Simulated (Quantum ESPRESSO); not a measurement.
# KFeF3: parallel and opposed starts

Does KFeF3 prefer parallel or opposed moments, or none?

Program: Quantum ESPRESSO 7.5. Level of theory: LDA; plane waves with GBRV 1.5 LDA potentials, no spin-orbit coupling. Results are calculated unless marked as measured.

### 1. The starting structure

Symmetry: Pm-3m, No. 221, cubic system. The conventional cell has a = 4.120 Å, b = 4.120 Å, c = 4.120 Å, α = 90.00°, β = 90.00°, γ = 90.00°. Nearest to K lie 12 F at 2.91 Å. Fe has 6 F at 2.06 Å nearest. Nearest to F lie 2 Fe at 2.06 Å and 4 K at 2.91 Å. Farther neighbours and most contacts between anions are not listed.

Coordinates:

```cif
data_structure
_symmetry_space_group_name_H-M 'P 1'
_symmetry_Int_Tables_number 1
_cell_length_a 4.1198
_cell_length_b 4.1198
_cell_length_c 4.1198
_cell_angle_alpha 90.000
_cell_angle_beta 90.000
_cell_angle_gamma 90.000
_cell_volume 69.92
loop_
_atom_site_label
_atom_site_type_symbol
_atom_site_fract_x
_atom_site_fract_y
_atom_site_fract_z
_atom_site_occupancy
K1 K 0.50000 0.50000 0.50000 1
Fe2 Fe 0.00000 0.00000 0.00000 1
F3 F 0.50000 0.00000 0.00000 1
F4 F 0.00000 0.50000 0.00000 1
F5 F 0.00000 0.00000 0.50000 1
```

The cell comes from the Crystallography Open Database.

### 2. Start 1: ferro +

The signs are those of the starting moments on the seeded atoms, the atoms that are given a moment.

The input, pw.in:

```
&CONTROL
  calculation = 'scf'
  prefix = 'pwscf'
  outdir = './tmp'
  pseudo_dir = './pseudo'
  disk_io = 'nowf'
/
&SYSTEM
  ibrav = 0
  nat = 5
  ntyp = 3
  ecutwfc = 40
  ecutrho = 280
  nbnd = 34
  occupations = 'smearing'
  smearing = 'fd'
  degauss = 0.00367493
  nspin = 2
  starting_magnetization(1) = 0
  starting_magnetization(2) = 0.25
  starting_magnetization(3) = 0
/
&ELECTRONS
  conv_thr = 1d-08
  electron_maxstep = 150
  mixing_beta = 0.3
/
ATOMIC_SPECIES
K      39.0983 k_lda_v1.4.uspp.F.UPF
Fe     55.8450 fe_lda_v1.5.uspp.F.UPF
F      18.9984 f_lda_v1.4.uspp.F.UPF
CELL_PARAMETERS angstrom
   4.1198000000    0.0000000000    0.0000000000
   0.0000000000    4.1198000000    0.0000000000
   0.0000000000    0.0000000000    4.1198000000
ATOMIC_POSITIONS crystal
K       0.5000000000    0.5000000000    0.5000000000
Fe      0.0000000000    0.0000000000    0.0000000000
F       0.5000000000    0.0000000000    0.0000000000
F       0.0000000000    0.5000000000    0.0000000000
F       0.0000000000    0.0000000000    0.5000000000
K_POINTS automatic
6 6 6 0 0 0
```

Started as:

```sh
$ OMP_NUM_THREADS=1 mpirun -n 4 pw.x -nk 4 -in pw.in > pw.out
```

Log:

```text
Program PWSCF v.7.5 starts

     Message from routine setup:
     using ibrav=0 with symmetry is DISCOURAGED, use correct ibrav instead

     K-points division:     npool     =       4
     Subspace diagonalization in iterative solution of the eigenvalue problem:

     G-vector sticks info
     --------------------
     sticks:   dense  smooth     PW     G-vecs:    dense   smooth      PW
     Sum        1353     777    241                37385    16135    2777

     Using Slab Decomposition

     bravais-lattice index     =            0
     lattice parameter (alat)  =       7.7853  a.u.
     unit-cell volume          =     471.8729 (a.u.)^3
     number of atoms/cell      =            5
     number of atomic types    =            3
     number of electrons       =        46.00
     number of Kohn-Sham states=           34
     kinetic-energy cutoff     =      40.0000  Ry
     charge density cutoff     =     280.0000  Ry
     scf convergence threshold =      1.0E-08
     mixing beta               =       0.3000
     number of iterations used =            8  plain     mixing
     Exchange-correlation=  SLA  PZ   NOGX NOGC
                           (   1   1   0   0   0   0   0)

     celldm(1)=   7.785294  celldm(2)=   0.000000  celldm(3)=   0.000000
     celldm(4)=   0.000000  celldm(5)=   0.000000  celldm(6)=   0.000000

     crystal axes: (cart. coord. in units of alat)
               a(1) = (   1.000000   0.000000   0.000000 )
               a(2) = (   0.000000   1.000000   0.000000 )
               a(3) = (   0.000000   0.000000   1.000000 )

     reciprocal axes: (cart. coord. in units 2 pi/alat)
               b(1) = (  1.000000  0.000000  0.000000 )
               b(2) = (  0.000000  1.000000  0.000000 )
               b(3) = (  0.000000  0.000000  1.000000 )

     PseudoPot. # 1 for K  read from file:
     k_lda_v1.4.uspp.F.UPF
     Pseudo is Ultrasoft + core correction, Zval =  9.0
     Generated by new atomic code, or converted to UPF format
     Using radial grid of  841 points,  6 beta functions with:
                l(1) =   0
                l(2) =   0
                l(3) =   1
                l(4) =   1
                l(5) =   2
                l(6) =   2
     Q(r) pseudized with  6 coefficients,  rinner =    1.500   1.500   1.500
                                                       1.500   1.500

     PseudoPot. # 2 for Fe read from file:
     fe_lda_v1.5.uspp.F.UPF
     Pseudo is Ultrasoft + core correction, Zval = 16.0
     Generated by new atomic code, or converted to UPF format
     Using radial grid of  861 points,  6 beta functions with:
                l(1) =   0
                l(2) =   0
                l(3) =   1
                l(4) =   1
                l(5) =   2
                l(6) =   2
     Q(r) pseudized with  8 coefficients,  rinner =    1.000   1.000   1.000
                                                       1.000   1.000

     PseudoPot. # 3 for F  read from file:
     f_lda_v1.4.uspp.F.UPF
     Pseudo is Ultrasoft, Zval =  7.0
     Generated by new atomic code, or converted to UPF format
     Using radial grid of  799 points,  4 beta functions with:
                l(1) =   0
                l(2) =   0
                l(3) =   1
                l(4) =   1
     Q(r) pseudized with  8 coefficients,  rinner =    0.950   0.950   0.950

     atomic species   valence    mass     pseudopotential
     K                 9.00    39.09830     K ( 1.00)
     Fe               16.00    55.84500     Fe( 1.00)
     F                 7.00    18.99840     F ( 1.00)

     Starting magnetic structure
     atomic species   magnetization
     K               0.000
     Fe              0.250
     F               0.000

     48 Sym. Ops., with inversion, found

   Cartesian axes

     site n.     atom                  positions (alat units)
         1        K      tau(   1) = (   0.5000000   0.5000000   0.5000000  )
         2        Fe     tau(   2) = (   0.0000000   0.0000000   0.0000000  )
         3        F      tau(   3) = (   0.5000000   0.0000000   0.0000000  )
         4        F      tau(   4) = (   0.0000000   0.5000000   0.0000000  )
         5        F      tau(   5) = (   0.0000000   0.0000000   0.5000000  )

     number of k points=    20  Fermi-Dirac smearing, width (Ry)=  0.0037
                       cart. coord. in units 2pi/alat
        k(    1) = (   0.0000000   0.0000000   0.0000000), wk =   0.0046296
        k(    2) = (   0.0000000   0.0000000   0.1666667), wk =   0.0277778
        k(    3) = (   0.0000000   0.0000000   0.3333333), wk =   0.0277778
        k(    4) = (   0.0000000   0.0000000  -0.5000000), wk =   0.0138889
        k(    5) = (   0.0000000   0.1666667   0.1666667), wk =   0.0555556
        [... 15 further k-points ...]

     Dense  grid:    37385 G-vectors     FFT dimensions: (  45,  45,  45)

     Smooth grid:    16135 G-vectors     FFT dimensions: (  32,  32,  32)

     Check: negative core charge=   -0.000021
     Generating pointlists ...
     new r_m :   0.2917 (alat units)  2.2708 (a.u.) for type    1
     new r_m :   0.2063 (alat units)  1.6057 (a.u.) for type    2
     new r_m :   0.2063 (alat units)  1.6057 (a.u.) for type    3

     Initial potential from superposition of free atoms

     starting charge      44.4972, renormalised to      46.0000
     Starting wfcs are   33 randomized atomic wfcs +    1 random wfcs

     Self-consistent Calculation

     iteration #  1     ecut=    40.00 Ry     beta= 0.30
     Davidson diagonalization with overlap
     ethr =  1.00E-02,  avg # of iterations =  6.4

     Threshold (ethr) on eigenvalues was too large:
     Diagonalizing with lowered threshold

     Davidson diagonalization with overlap
     ethr =  3.19E-04,  avg # of iterations =  2.7

     total energy              =    -453.29366353 Ry
     estimated scf accuracy    <       0.15245069 Ry

     total magnetization       =     4.00 Bohr mag/cell
     absolute magnetization    =     4.00 Bohr mag/cell

     iteration #  2     ecut=    40.00 Ry     beta= 0.30
     Davidson diagonalization with overlap
     ethr =  3.31E-04,  avg # of iterations =  2.1

     total energy              =    -453.28548313 Ry
     estimated scf accuracy    <       0.04248441 Ry

     total magnetization       =     4.00 Bohr mag/cell
     absolute magnetization    =     4.00 Bohr mag/cell

     iteration #  3     ecut=    40.00 Ry     beta= 0.30
     Davidson diagonalization with overlap
     ethr =  9.24E-05,  avg # of iterations =  6.2

     total energy              =    -453.29063104 Ry
     estimated scf accuracy    <       0.00482673 Ry

     total magnetization       =     4.00 Bohr mag/cell
     absolute magnetization    =     4.01 Bohr mag/cell

     [... further iterations left out ...]

     iteration #  7     ecut=    40.00 Ry     beta= 0.30
     Davidson diagonalization with overlap
     ethr =  1.74E-08,  avg # of iterations =  2.1

     total energy              =    -453.29096877 Ry
     estimated scf accuracy    <       0.00000146 Ry

     total magnetization       =     4.00 Bohr mag/cell
     absolute magnetization    =     4.02 Bohr mag/cell

     iteration #  8     ecut=    40.00 Ry     beta= 0.30
     Davidson diagonalization with overlap
     ethr =  3.17E-09,  avg # of iterations =  2.2

     total energy              =    -453.29096921 Ry
     estimated scf accuracy    <       0.00000024 Ry

     total magnetization       =     4.00 Bohr mag/cell
     absolute magnetization    =     4.02 Bohr mag/cell

     iteration #  9     ecut=    40.00 Ry     beta= 0.30
     Davidson diagonalization with overlap
     ethr =  5.30E-10,  avg # of iterations =  2.9

     total energy              =    -453.29096928 Ry
     estimated scf accuracy    <       0.00000005 Ry

     total magnetization       =     4.00 Bohr mag/cell
     absolute magnetization    =     4.02 Bohr mag/cell

     iteration # 10     ecut=    40.00 Ry     beta= 0.30
     Davidson diagonalization with overlap
     ethr =  1.09E-10,  avg # of iterations =  2.2

     Magnetic moment per site  (integrated on atomic sphere of radius R)
     atom   1 (R=0.292)  charge=  7.6670  magn= -0.0019
     atom   2 (R=0.206)  charge= 13.3393  magn=  3.3983
     atom   3 (R=0.206)  charge=  6.5857  magn=  0.0971
     atom   4 (R=0.206)  charge=  6.5857  magn=  0.0971
     atom   5 (R=0.206)  charge=  6.5857  magn=  0.0971

     End of self-consistent calculation

     [... lines left out ...]
     the Fermi energy is     7.6578 ev

!    total energy              =    -453.29096930 Ry
     estimated scf accuracy    <          9.5E-09 Ry
     smearing contrib. (-TS)   =      -0.00242480 Ry
     internal energy E=F+TS    =    -453.28854450 Ry

     The total energy is F=E-TS. E is the sum of the following terms:
     one-electron contribution =    -287.47701152 Ry
     hartree contribution      =     164.09754793 Ry
     xc contribution           =     -65.29086610 Ry
     ewald contribution        =    -264.61821481 Ry

     total magnetization       =     4.00 Bohr mag/cell
     absolute magnetization    =     4.02 Bohr mag/cell

     convergence has been achieved in  10 iterations

=------------------------------------------------------------------------------=
   JOB DONE.
=------------------------------------------------------------------------------=
```

Wall time 9.7 s (4 MPI ranks of Arm Neoverse V2, shared host); peak memory 0.43 GiB; 38 s of CPU time.

Spin moment in the atom's sphere by atom:

| atom | spin moment in the atom's sphere (μB) |
| --- | --- |
| K1 | 0.00 |
| Fe2 | 3.40 |
| F3 | 0.10 |
| F4 | 0.10 |
| F5 | 0.10 |

Read from the output:

```
smearing term TS       : 0.03299 eV
magnetization          : 4 μB
absolute magnetization : 4.02 μB
final state            : ferromagnetic
```

### 3. Run 2 (antiferro q=(1/2,1/2,1/2) +−)

This order needs a doubled cell of 10 atoms. The wavevector q is in fractions of the reciprocal vectors of the crystal's primitive cell, as the cells of these inputs are built from it; moments change sign between cells as cos(2π q·R).

The input, pw.in:

```
&CONTROL
  calculation = 'scf'
  prefix = 'pwscf'
  outdir = './tmp'
  pseudo_dir = './pseudo'
  disk_io = 'nowf'
/
&SYSTEM
  ibrav = 0
  nat = 10
  ntyp = 4
  ecutwfc = 40
  ecutrho = 280
  nbnd = 60
  occupations = 'smearing'
  smearing = 'fd'
  degauss = 0.00367493
  nspin = 2
  starting_magnetization(1) = 0
  starting_magnetization(2) = 0.25
  starting_magnetization(3) = -0.25
  starting_magnetization(4) = 0
/
&ELECTRONS
  conv_thr = 2d-08
  electron_maxstep = 150
  mixing_beta = 0.3
/
ATOMIC_SPECIES
K      39.0983 k_lda_v1.4.uspp.F.UPF
Fe1    55.8450 fe_lda_v1.5.uspp.F.UPF
Fe2    55.8450 fe_lda_v1.5.uspp.F.UPF
F      18.9984 f_lda_v1.4.uspp.F.UPF
CELL_PARAMETERS angstrom
   8.2396000000    0.0000000000    0.0000000000
   4.1198000000    4.1198000000    0.0000000000
   4.1198000000    0.0000000000    4.1198000000
ATOMIC_POSITIONS crystal
K       0.7500000000    0.5000000000    0.5000000000
K       0.2500000000    0.5000000000    0.5000000000
Fe1     0.0000000000    0.0000000000    0.0000000000
Fe2     0.5000000000    0.0000000000    0.0000000000
F       0.2500000000    0.0000000000    0.0000000000
F       0.7500000000    0.0000000000    0.0000000000
F       0.7500000000    0.5000000000    0.0000000000
F       0.2500000000    0.5000000000    0.0000000000
F       0.7500000000    0.0000000000    0.5000000000
F       0.2500000000    0.0000000000    0.5000000000
K_POINTS automatic
3 6 6 0 0 0
```

Log:

```text
[banner, memory and clock lines left out]
Program PWSCF v.7.5 starts

     Message from routine setup:
     using ibrav=0 with symmetry is DISCOURAGED, use correct ibrav instead

     bravais-lattice index     =            0
     lattice parameter (alat)  =      15.5706  a.u.
     unit-cell volume          =     943.7457 (a.u.)^3
     number of atoms/cell      =           10
     number of atomic types    =            4
     number of electrons       =        92.00
     number of Kohn-Sham states=           60
     kinetic-energy cutoff     =      40.0000  Ry
     charge density cutoff     =     280.0000  Ry
     scf convergence threshold =      2.0E-08
     mixing beta               =       0.3000
     number of iterations used =            8  plain     mixing
     Exchange-correlation=  SLA  PZ   NOGX NOGC
                           (   1   1   0   0   0   0   0)

     celldm(1)=  15.570587  celldm(2)=   0.000000  celldm(3)=   0.000000
     celldm(4)=   0.000000  celldm(5)=   0.000000  celldm(6)=   0.000000

     crystal axes: (cart. coord. in units of alat)
               a(1) = (   1.000000   0.000000   0.000000 )
               a(2) = (   0.500000   0.500000   0.000000 )
               a(3) = (   0.500000   0.000000   0.500000 )

     reciprocal axes: (cart. coord. in units 2 pi/alat)
               b(1) = (  1.000000 -1.000000 -1.000000 )
               b(2) = (  0.000000  2.000000  0.000000 )
               b(3) = (  0.000000  0.000000  2.000000 )

     PseudoPot. # 1 for K  read from file:
     k_lda_v1.4.uspp.F.UPF
     Pseudo is Ultrasoft + core correction, Zval =  9.0

     PseudoPot. # 2 for Fe read from file:
     fe_lda_v1.5.uspp.F.UPF
     Pseudo is Ultrasoft + core correction, Zval = 16.0

     PseudoPot. # 3 for Fe read from file:
     fe_lda_v1.5.uspp.F.UPF
     Pseudo is Ultrasoft + core correction, Zval = 16.0

     PseudoPot. # 4 for F  read from file:
     f_lda_v1.4.uspp.F.UPF
     Pseudo is Ultrasoft, Zval =  7.0

     atomic species   valence    mass     pseudopotential
     K                 9.00    39.09830     K ( 1.00)
     Fe1              16.00    55.84500     Fe( 1.00)
     Fe2              16.00    55.84500     Fe( 1.00)
     F                 7.00    18.99840     F ( 1.00)

     Starting magnetic structure
     atomic species   magnetization
     K               0.000
     Fe1             0.250
     Fe2            -0.250
     F               0.000

     48 Sym. Ops., with inversion, found

   Cartesian axes

     site n.     atom                  positions (alat units)
         1        K      tau(   1) = (   1.2500000   0.2500000   0.2500000  )
         2        K      tau(   2) = (   0.7500000   0.2500000   0.2500000  )
         3        Fe1    tau(   3) = (   0.0000000   0.0000000   0.0000000  )
         4        Fe2    tau(   4) = (   0.5000000   0.0000000   0.0000000  )
         5        F      tau(   5) = (   0.2500000   0.0000000   0.0000000  )
         6        F      tau(   6) = (   0.7500000   0.0000000   0.0000000  )
         7        F      tau(   7) = (   1.0000000   0.2500000   0.0000000  )
         8        F      tau(   8) = (   0.5000000   0.2500000   0.0000000  )
         9        F      tau(   9) = (   1.0000000   0.0000000   0.2500000  )
        10        F      tau(  10) = (   0.5000000   0.0000000   0.2500000  )

     number of k points=    10  Fermi-Dirac smearing, width (Ry)=  0.0037
                       cart. coord. in units 2pi/alat
        k(    1) = (   0.0000000   0.0000000   0.0000000), wk =   0.0092593
        k(    2) = (   0.0000000   0.0000000   0.3333333), wk =   0.0555556
        k(    3) = (   0.0000000   0.0000000   0.6666667), wk =   0.0555556
        k(    4) = (   0.0000000   0.0000000  -1.0000000), wk =   0.0277778
        k(    5) = (   0.0000000   0.3333333   0.3333333), wk =   0.1111111
        [... 5 further k-points ...]

     Dense  grid:    74825 G-vectors     FFT dimensions: (  90,  60,  60)

     Smooth grid:    32311 G-vectors     FFT dimensions: (  64,  45,  45)

     Check: negative core charge=   -0.000021
     Generating pointlists ...
     new r_m :   0.1458 (alat units)  2.2708 (a.u.) for type    1
     new r_m :   0.1031 (alat units)  1.6057 (a.u.) for type    2
     new r_m :   0.1031 (alat units)  1.6057 (a.u.) for type    3
     new r_m :   0.1031 (alat units)  1.6057 (a.u.) for type    4

     Initial potential from superposition of free atoms

     starting charge      88.9944, renormalised to      92.0000
     Starting wfcs are   66 randomized atomic wfcs

     Self-consistent Calculation

     iteration #  1     ecut=    40.00 Ry     beta= 0.30
     Davidson diagonalization with overlap
     ethr =  1.00E-02,  avg # of iterations =  6.3

     Threshold (ethr) on eigenvalues was too large:
     Diagonalizing with lowered threshold

     Davidson diagonalization with overlap
     ethr =  3.04E-04,  avg # of iterations =  4.5

     total energy              =    -906.58684878 Ry
     estimated scf accuracy    <       0.29815685 Ry

     total magnetization       =    -0.00 Bohr mag/cell
     absolute magnetization    =     7.28 Bohr mag/cell

     iteration #  2     ecut=    40.00 Ry     beta= 0.30
     Davidson diagonalization with overlap
     ethr =  3.24E-04,  avg # of iterations =  2.7

     total energy              =    -906.56507968 Ry
     estimated scf accuracy    <       0.08603910 Ry

     total magnetization       =     0.02 Bohr mag/cell
     absolute magnetization    =     7.28 Bohr mag/cell

     [... further iterations left out ...]

     iteration # 11     ecut=    40.00 Ry     beta= 0.30
     Davidson diagonalization with overlap
     ethr =  1.57E-10,  avg # of iterations =  3.0

     total energy              =    -906.57827472 Ry
     estimated scf accuracy    <       0.00000013 Ry

     total magnetization       =     0.00 Bohr mag/cell
     absolute magnetization    =     7.35 Bohr mag/cell

     iteration # 12     ecut=    40.00 Ry     beta= 0.30
     Davidson diagonalization with overlap
     ethr =  1.36E-10,  avg # of iterations =  1.1

     Magnetic moment per site  (integrated on atomic sphere of radius R)
     atom   1 (R=0.146)  charge=  7.6671  magn=  0.0000
     atom   2 (R=0.146)  charge=  7.6671  magn=  0.0000
     atom   3 (R=0.103)  charge= 13.3503  magn=  3.2938
     atom   4 (R=0.103)  charge= 13.3502  magn= -3.2939
     atom   5 (R=0.103)  charge=  6.5850  magn= -0.0000
     atom   6 (R=0.103)  charge=  6.5850  magn= -0.0000
     atom   7 (R=0.103)  charge=  6.5850  magn= -0.0000
     atom   8 (R=0.103)  charge=  6.5850  magn= -0.0000
     atom   9 (R=0.103)  charge=  6.5850  magn= -0.0000
     atom  10 (R=0.103)  charge=  6.5850  magn= -0.0000

     End of self-consistent calculation

     [... lines left out ...]
     the Fermi energy is     7.7539 ev

!    total energy              =    -906.57827686 Ry
     estimated scf accuracy    <          3.8E-09 Ry
     smearing contrib. (-TS)   =      -0.01385262 Ry
     internal energy E=F+TS    =    -906.56442425 Ry

     The total energy is F=E-TS. E is the sum of the following terms:
     one-electron contribution =    -575.17446897 Ry
     hartree contribution      =     328.40927974 Ry
     xc contribution           =    -130.56280540 Ry
     ewald contribution        =    -529.23642962 Ry

     total magnetization       =    -0.00 Bohr mag/cell
     absolute magnetization    =     7.35 Bohr mag/cell

     convergence has been achieved in  12 iterations
```

Wall time 41 s (4 MPI ranks); peak memory 0.8 GiB.

Spin moment in the atom's sphere by atom:

| atom | spin moment in the atom's sphere (μB) |
| --- | --- |
| K1 | 0.00 |
| K2 | 0.00 |
| Fe3 | 3.29 |
| Fe4 | -3.29 |
| F5 | 0.00 |
| F6 | 0.00 |
| F7 | 0.00 |
| F8 | 0.00 |
| F9 | 0.00 |
| F10 | 0.00 |

Read from the output:

- smearing term TS: 0.1885 eV
- magnetization: 0 μB
- absolute magnetization: 7.347 μB
- final state: antiferromagnetic

[end of part 1 of 2]

[Logs and program files are shortened in this print: banners, set-up blocks, solver, clock and traceback lines can be left out without a mark of their own.]

[Logs are printed without paths, hosts, clocks, repeated set-up lines and the standing remarks that a program may print on its own settings, such as how far it seeks lower states.]

[Hosts, paths, dates, database ids (printed as entryN), source tags and the programs' standing remarks are cut or masked in the printed files.]

[Where a cell is said to come from a database of computed structures, the database is the Materials Project.]
